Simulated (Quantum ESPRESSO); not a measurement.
# Collinear magnetic orders of RbFeF3 with Quantum ESPRESSO, part 3 of 3

A self-consistent run ends on one state, which hangs on the start. Several orders of RbFeF3 are started in Quantum ESPRESSO and their energies compared.

Quantum ESPRESSO 7.5; PBE with U = 4.5 eV on Fe d (ortho-atomic projectors); plane waves with GBRV 1.5 PBE potentials, no spin-orbit coupling.

So far, absolute magnetization (μB): step 2 (run 1, typed as ferro +) 4.03.

## Step 6: Run 5, typed as no spin polarisation

File pw.in:

```
&CONTROL
  calculation = 'scf'
  prefix = 'pwscf'
  outdir = './tmp'
  pseudo_dir = './pseudo'
  disk_io = 'nowf'
/
&SYSTEM
  ibrav = 0
  celldm(1) = 8
  nat = 5
  ntyp = 3
  ecutwfc = 40
  ecutrho = 280
  nbnd = 32
  occupations = 'smearing'
  smearing = 'fd'
  degauss = 0.00367493
/
&ELECTRONS
  conv_thr = 1d-08
  electron_maxstep = 150
  mixing_beta = 0.3
/
ATOMIC_SPECIES
Rb     85.4678 rb_pbe_v1.uspp.F.UPF
Fe     55.8450 fe_pbe_v1.5.uspp.F.UPF
F      18.9984 f_pbe_v1.4.uspp.F.UPF
CELL_PARAMETERS alat
   0.9969947006972    0.0000000000000    0.0000000000000
   0.0000000000000    0.9969947006972    0.0000000000000
   0.0000000000000    0.0000000000000    0.9969947006972
ATOMIC_POSITIONS crystal
Rb      0.0000000000    0.0000000000    0.0000000000
Fe      0.5000000000    0.5000000000    0.5000000000
F       0.0000000000    0.5000000000    0.5000000000
F       0.5000000000    0.0000000000    0.5000000000
F       0.5000000000    0.5000000000    0.0000000000
K_POINTS automatic
6 6 6 0 0 0
HUBBARD {ortho-atomic}
U Fe-3d 4.5000
```

On the command line:

```bash
$ OMP_NUM_THREADS=1 mpirun -n 4 pw.x -nk 4 -in pw.in > pw.out
```

Log:

```text
     [... lines left out ...]
Program PWSCF v.7.5 starts
     [... lines left out ...]
     number of atoms/cell      =            5
     [... lines left out ...]
     number of electrons       =        46.00
     number of Kohn-Sham states=           32
     kinetic-energy cutoff     =      40.0000  Ry
     charge density cutoff     =     280.0000  Ry
     scf convergence threshold =      1.0E-08
     [... lines left out ...]
     48 Sym. Ops., with inversion, found
     [... lines left out ...]
     number of k points=    20  Fermi-Dirac smearing, width (Ry)=  0.0037
     [... lines left out ...]
     iteration # 10     ecut=    40.00 Ry     beta= 0.30
     [... lines left out ...]
     Tr[ns(  2)] =   6.26128
     [... lines left out ...]
     the Fermi energy is     5.9326 ev
!    total energy              =    -449.50286059 Ry
     estimated scf accuracy    <          4.8E-09 Ry
     smearing contrib. (-TS)   =      -0.00000000 Ry
     [... lines left out ...]
     convergence has been achieved in  10 iterations
```

Run time: 7.3 s. Hardware: 4 MPI ranks of Intel Xeon Platinum 8559C (Emerald Rapids), shared host; peak memory 0.44 GiB.

Numbers from this step:

```yaml
smearing_term_ts: 4.31e-12 eV
final_state: non-magnetic (no spin polarisation)
```

## Step 7: A faulty input

One input was spoiled on purpose, to see how the program answers.

File pw.in:

```
&CONTROL
  calculation = 'scf'
  prefix = 'pwscf'
  outdir = './tmp'
  pseudo_dir = './pseudo'
  disk_io = 'nowf'
/
&SYSTEM
  ibrav = 0
  nat = 5
  ntyp = 3
  ecutwfc = 40
  ecutrho = 280
  nbnd = 34
  occupations = 'smearing'
  smearing = 'fd'
  degauss = 0.5
  nspin = 2
  starting_magnetization(1) = 0
  starting_magnetization(2) = 0.25
  starting_magnetization(3) = 0
/
&ELECTRONS
  conv_thr = 1d-08
  electron_maxstep = 100
  mixing_beta = 0.3
/
ATOMIC_SPECIES
Rb     85.4678 rb_pbe_v1.uspp.F.UPF
Fe     55.8450 fe_pbe_v1.5.uspp.F.UPF
F      18.9984 f_pbe_v1.4.uspp.F.UPF
CELL_PARAMETERS angstrom
   4.2206950000    0.0000000000    0.0000000000
   0.0000000000    4.2206950000    0.0000000000
   0.0000000000    0.0000000000    4.2206950000
ATOMIC_POSITIONS crystal
Rb      0.0000000000    0.0000000000    0.0000000000
Fe      0.5000000000    0.5000000000    0.5000000000
F       0.0000000000    0.5000000000    0.5000000000
F       0.5000000000    0.0000000000    0.5000000000
F       0.5000000000    0.5000000000    0.0000000000
K_POINTS automatic
6 6 6 0 0 0
HUBBARD {ortho-atomic}
U Fe-3d 4.5000
```

Log:

```text
[banner, memory and clock lines left out]
Program PWSCF v.7.5 starts

     Message from routine setup:
     using ibrav=0 with symmetry is DISCOURAGED, use correct ibrav instead

     bravais-lattice index     =            0
     lattice parameter (alat)  =       7.9760  a.u.
     unit-cell volume          =     507.3977 (a.u.)^3
     number of atoms/cell      =            5
     number of atomic types    =            3
     number of electrons       =        46.00
     number of Kohn-Sham states=           34
     kinetic-energy cutoff     =      40.0000  Ry
     charge density cutoff     =     280.0000  Ry
     scf convergence threshold =      1.0E-08
     mixing beta               =       0.3000
     number of iterations used =            8  plain     mixing
     Exchange-correlation=  SLA  PW   PBX  PBC
                           (   1   4   3   4   0   0   0)
     Hubbard projectors: ortho-atomic
     Hubbard parameters of DFT+U (Dudarev formulation) in eV:
     U(Fe-3d) =  4.5000

     Internal variables: lda_plus_u =T, lda_plus_u_kind = 0

     Internal variables: orbital_resolved =F, hub_pot_fix =F, apply_U = F

     [... lines left out ...]
     PseudoPot. # 1 for Rb read from file:
     rb_pbe_v1.uspp.F.UPF
     Pseudo is Ultrasoft + core correction, Zval =  9.0

     PseudoPot. # 2 for Fe read from file:
     fe_pbe_v1.5.uspp.F.UPF
     Pseudo is Ultrasoft + core correction, Zval = 16.0

     PseudoPot. # 3 for F  read from file:
     f_pbe_v1.4.uspp.F.UPF
     Pseudo is Ultrasoft, Zval =  7.0

     atomic species   valence    mass     pseudopotential
     Rb                9.00    85.46780     Rb( 1.00)
     Fe               16.00    55.84500     Fe( 1.00)
     F                 7.00    18.99840     F ( 1.00)

     Starting magnetic structure
     atomic species   magnetization
     Rb              0.000
     Fe              0.250
     F               0.000

     48 Sym. Ops., with inversion, found

   Cartesian axes

     site n.     atom                  positions (alat units)
         1        Rb     tau(   1) = (   0.0000000   0.0000000   0.0000000  )
         2        Fe     tau(   2) = (   0.5000000   0.5000000   0.5000000  )
         3        F      tau(   3) = (   0.0000000   0.5000000   0.5000000  )
         4        F      tau(   4) = (   0.5000000   0.0000000   0.5000000  )
         5        F      tau(   5) = (   0.5000000   0.5000000   0.0000000  )

     number of k points=    20  Fermi-Dirac smearing, width (Ry)=  0.5000

     Dense  grid:    40243 G-vectors     FFT dimensions: (  45,  45,  45)

     Smooth grid:    17269 G-vectors     FFT dimensions: (  36,  36,  36)

     Check: negative core charge=   -0.000019
     Generating pointlists ...
     new r_m :   0.2917 (alat units)  2.3264 (a.u.) for type    1
     new r_m :   0.2063 (alat units)  1.6450 (a.u.) for type    2
     new r_m :   0.2063 (alat units)  1.6450 (a.u.) for type    3

     Initial potential from superposition of free atoms

     starting charge      44.4945, renormalised to      46.0000

     negative rho (up, down):  3.748E-02 3.749E-02

     STARTING HUBBARD OCCUPATIONS:

     =================== HUBBARD OCCUPATIONS ===================
     ------------------------ ATOM    2 ------------------------
     Tr[ns(  2)] (up, down, total) =   5.00000  0.00000  5.00000
     Atomic magnetic moment for atom   2 =   5.00000
     [... lines left out ...]
     Number of occupied Hubbard levels =    5.0000

     Atomic wfc used for Hubbard projectors are orthogonalized

     Starting wfcs are   35 randomized atomic wfcs

     Self-consistent Calculation

     iteration #  1     ecut=    40.00 Ry     beta= 0.30
     Davidson diagonalization with overlap
     ethr =  1.00E-02,  avg # of iterations =  4.0

     =================== HUBBARD OCCUPATIONS ===================
     ------------------------ ATOM    2 ------------------------
     Tr[ns(  2)] (up, down, total) =   3.69100  2.31402  6.00502
     Atomic magnetic moment for atom   2 =   1.37698
     [... lines left out ...]
     Number of occupied Hubbard levels =    6.0050

     negative rho (up, down):  3.568E-02 3.569E-02

     total energy              =    -457.86733326 Ry
     estimated scf accuracy    <       1.44007388 Ry

     total magnetization       =     1.45 Bohr mag/cell
     absolute magnetization    =     1.54 Bohr mag/cell

     [... further iterations left out ...]

     iteration # 12     ecut=    40.00 Ry     beta= 0.30
     Davidson diagonalization with overlap
     ethr =  2.06E-10,  avg # of iterations =  4.6

     negative rho (up, down):  3.234E-02 3.234E-02

     Magnetic moment per site  (integrated on atomic sphere of radius R)
     atom   1 (R=0.292)  charge=  7.2470  magn= -0.0000
     atom   2 (R=0.206)  charge= 13.4329  magn=  0.0000
     atom   3 (R=0.206)  charge=  6.2056  magn=  0.0000
     atom   4 (R=0.206)  charge=  6.2056  magn=  0.0000
     atom   5 (R=0.206)  charge=  6.2056  magn=  0.0000

     End of self-consistent calculation

     =================== HUBBARD OCCUPATIONS ===================
     ------------------------ ATOM    2 ------------------------
     Tr[ns(  2)] (up, down, total) =   2.98309  2.98306  5.96615
     Atomic magnetic moment for atom   2 =   0.00002
     [... lines left out ...]
     Number of occupied Hubbard levels =    5.9662

     [... lines left out ...]
     the Fermi energy is     7.7530 ev

!    total energy              =    -458.19894217 Ry
     estimated scf accuracy    <          2.8E-09 Ry
     smearing contrib. (-TS)   =     -14.66524158 Ry
     internal energy E=F+TS    =    -443.53370059 Ry

     The total energy is F=E-TS. E is the sum of the following terms:
     one-electron contribution =    -273.69568186 Ry
     hartree contribution      =     156.88976420 Ry
     xc contribution           =     -68.83318622 Ry
     ewald contribution        =    -258.29256115 Ry
     Hubbard energy            =       0.39796445 Ry

     total magnetization       =     0.00 Bohr mag/cell
     absolute magnetization    =     0.00 Bohr mag/cell

     convergence has been achieved in  12 iterations
```

Wall time 13 s (4 MPI ranks); peak memory 0.5 GiB; 52 s of CPU time.

Convergence was reached, yet the input spoils the result.

The fault in the input: a smearing width of 0.5 Ry, which is 6.8 eV.

The two runs compared:

| quantity | this run | same start on sound input | difference |
| --- | --- | --- | --- |
| largest moment (μB) | 0 | 3.5359 | -3.54 |
| magnetization (μB) | 0 | 4 | -4 |
| absolute magnetization (μB) | 0 | 4.031 | -4.03 |

The two runs differ clearly in the largest moment: 0 μB against 3.54 μB.

## Step 8: The states side by side

An order is kept where moments of 0.15 μB or more survive with the typed signs; meshes match where a doubled cell samples the same k points as the first cell.

Orders:

| start | final state | typed order kept | energy over the lowest (meV a seeded atom) | largest site moment (μB) | net moment (μB a cell of the first run) | mesh matched | CPU time (s) |
| --- | --- | --- | --- | --- | --- | --- | --- |
| ferro + | ferromagnetic | yes | 318 | 3.536 | 4 | yes | 47.11 |
| antiferro q=(1/2,1/2,1/2) +- | antiferromagnetic | yes | 406.1 | 3.511 | 0 | yes | 187.8 |
| antiferro q=(0,0,1/2) +- | antiferromagnetic | yes | 340.3 | 3.528 | 0 | yes | 269.6 |
| antiferro q=(0,1/2,1/2) +- | antiferromagnetic | yes | 0 | 3.514 | 0 | yes | 340.6 |
| no spin polarisation | non-magnetic | - | 1387 | 0 | 0 | yes | 27.95 |

## Step 9: Fillings of the first corrected shells

| start | type | spin | occupation numbers |
| --- | --- | --- | --- |
| ferro + | Fe | up | 0.993 0.993 0.993 0.995 0.995 |
| ferro + | Fe | down | 0.059 0.059 0.346 0.346 0.346 |
| antiferro q=(1/2,1/2,1/2) +- | Fe1 | up | 0.993 0.993 0.993 0.994 0.994 |
| antiferro q=(1/2,1/2,1/2) +- | Fe1 | down | 0.065 0.065 0.343 0.343 0.343 |
| antiferro q=(1/2,1/2,1/2) +- | Fe2 | up | 0.065 0.065 0.343 0.343 0.343 |
| antiferro q=(1/2,1/2,1/2) +- | Fe2 | down | 0.993 0.993 0.993 0.994 0.994 |
| antiferro q=(0,0,1/2) +- | Fe1 | up | 0.993 0.993 0.993 0.994 0.995 |
| antiferro q=(0,0,1/2) +- | Fe1 | down | 0.059 0.064 0.345 0.345 0.345 |
| antiferro q=(0,0,1/2) +- | Fe2 | up | 0.059 0.064 0.345 0.345 0.345 |
| antiferro q=(0,0,1/2) +- | Fe2 | down | 0.993 0.993 0.993 0.994 0.995 |
| antiferro q=(0,1/2,1/2) +- | Fe1 | up | 0.992 0.992 0.994 0.994 0.994 |
| antiferro q=(0,1/2,1/2) +- | Fe1 | down | 0.019 0.058 0.068 0.508 0.508 |
| antiferro q=(0,1/2,1/2) +- | Fe2 | up | 0.019 0.058 0.068 0.508 0.508 |
| antiferro q=(0,1/2,1/2) +- | Fe2 | down | 0.992 0.992 0.994 0.994 0.994 |

## Step 10: Summary of results

* moments, largest by run: 3.54, 3.51, 3.53, 3.51, 0 μB
* spread of the energies of the runs with moments: 406 meV a seeded atom

Under a U these runs seem to end in unlike orbital states: the fillings of their corrected shells differ, or their energies lie too far apart for exchange alone. The differences are then no exchange energies, and the ranking says little of the magnetic order. Seeding all runs from one set of occupation matrices is the usual remedy. The smearing term is large for its width, so states at the Fermi level are partly filled: at this level the cell is a metal or has a gap of a few widths at most. Degenerate orbitals of a corrected shell are partly filled. Whether a state of lower symmetry lies under this one was not tested; under a U it often does.

[Logs and program files are shortened in this print: banners, set-up blocks, solver, clock and traceback lines can be left out without a mark of their own.]

[Logs are printed without paths, hosts, clocks, repeated set-up lines and the standing remarks that a program may print on its own settings, such as how far it seeks lower states.]

[Hosts, paths, dates, database ids (printed as entryN), source tags and the programs' standing remarks are cut or masked in the printed files.]

[Where a cell is said to come from a database of computed structures, the database is the Materials Project.]
